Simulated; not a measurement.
# MgTl (Pm-3m): heat capacity C_V against temperature, fitted and tested on a withheld row

The database entry behind the starting cell differs from later determinations by our own check (0.1 to 0.3 % short, probably kX units), so it need not match the best structure at ambient conditions.

System: MgTl (Pm-3m), 1 Mg and 1 Tl in the cell. Cell as run: a = 3.623, b = 3.623, c = 3.623 Å, angles 90.0, 90.0, 90.0°, 2 atoms. From the study “MgTl (Pm-3m): from the cell to its phonons”.

Method: DFT PBEsol, scalar-relativistic, plane waves, PAW; PAW set soft_1. Settings shared by all rows: cutoff 420 eV, 12×12×12 k-mesh, 4×4×4 q-mesh, Methfessel-Paxton occupations, smearing width 0.2 eV, PAW set soft 1. The program's warnings: eigensolver not converged. The phonon runs are without spin polarisation, although the cell has an odd electron count. Spin-orbit coupling is left out, which can matter for the heavy elements here. A phonon run warned that its eigensolver left some bands unconverged in a pass. These are harmonic frequencies at zero temperature: anharmonic shifts, linewidths and thermal expansion are left out.

Harmonic thermodynamic functions per atom, from the density of states. Interpolated from a 4×4×4 q mesh.

Results; the value marked ? is withheld:

```tsv
temperature (K)	heat capacity C_V (J/mol-atom/K)
0	0.00
50	13.86
100	20.48
200	23.64
300	?
400	24.60
500	24.72
600	24.79
700	24.83
800	24.86
900	24.87
1000	24.89
```

Choose a law, fit it, and give the withheld heat capacity C_V (temperature = 300 K).

**Law.** At high temperature the harmonic heat capacity approaches 3R as C_V = 3R (1 − Θ²/20T² + b/T⁴), a parabola in 1/T², with Θ the second-moment Debye temperature. Only rows above 0.85 × 3R are used. In symbols, C_V = c0 + c1 w + c2 w², w = 10⁴/T², with heat capacity C_V in J/mol-atom/K.

**Fit.** Least squares on 8 rows gives c0 = 24.944, c1 = -5.6162 and c2 = 1.601.

```tsv
temperature (K)	w	computed	fit	computed − fit
200	0.25	23.64	23.640	0.000
400	0.0625	24.60	24.599	0.001
500	0.04	24.72	24.722	-0.002
600	0.027778	24.79	24.789	0.001
700	0.020408	24.83	24.830	0.000
800	0.015625	24.86	24.857	0.003
900	0.012346	24.87	24.875	-0.005
1000	0.01	24.89	24.888	0.002
```

The intercept, 24.94, stands against 3R = 24.94 J/(mol K). From the linear term, Θ = √(−20 × 10⁴ c1 / c0) = 212 K.

**Prediction.** At temperature = 300 K, w = 0.11111, so the law predicts 24.340 J/mol-atom/K. The computed value is 24.34 J/mol-atom/K, within one unit of its last digit of the prediction. The row lies between fitted rows, so this is an interpolation. The miss is of the size of the rounding of the printed values.

Run time: 5.3 min on 4 threads of Arm Neoverse V1, shared host (DFPT phonons, PBEsol, MgTl, 2 atoms, k-mesh 12×12×12, cutoff 420 eV, q-mesh 4×4×4).

[Logs are printed without paths, hosts, clocks, repeated set-up lines and the standing remarks that a program may print on its own settings, such as how far it seeks lower states.]

[Hosts, paths, dates, database ids (printed as entryN), source tags and the programs' standing remarks are cut or masked in the printed files.]
